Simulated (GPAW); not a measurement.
Some values are withheld and marked by numbers in brackets.

AlCl3: G0W0 with GPAW, start to end. The cell holds 8 atoms: 2 Al and 6 Cl. Its edges and angles: a = 5.910 Å, b = 5.910 Å, c = 13.600 Å, α = 90.0°, β = 90.0°, γ = 120.0°. It derives from AlCl3. Vacuum lies along c. The calculation used DFT, LDA, plane waves, PAW (and 1 further level or step) in GPAW 26.7.0, with cutoff 450 eV, GPAW PAW setups 1.2.1 data release, 3×3×1 k-mesh, nbands 444 in one of its runs. The LDA gap is [1] and the G0W0 gap on the mesh is 8.99 eV. The G0W0 gap over the zone (rigid shift) is 8.84 eV and the GW settings are 3×3×1 mesh, 201 bands, screening to 36 eV, full frequency, Hilbert transform. The known limits are not at the basis limit. It took 4 runs, 3.9 min in all on 8 MPI ranks of Arm Neoverse V2, shared host (the runs of this entry). Only 1 of the mesh's irreducible points was corrected, so a valley elsewhere could overtake. Bands and cutoff are finite, so the gap is not at the basis limit. The miss can reach some tenths of an eV and take either sign; the mesh is an error of its own. Mesh or cutoff lie under what a gap needs, so these runs test behaviour and cost; their gaps are not to be quoted.

Q: Give the missing entries.

[1] LDA gap (AlCl3): 5.45 eV, indirect (only 9 meV under the direct gap). A denser mesh or path gives a starting gap of 5.45 eV: the GW mesh misses a band edge, so its gaps are not the fundamental one.

[Runs of the session that timed out or met a known fault of the program may be left out.]

[Hosts, paths, dates, database ids (printed as entryN), source tags and the programs' standing remarks are cut or masked in the printed files.]
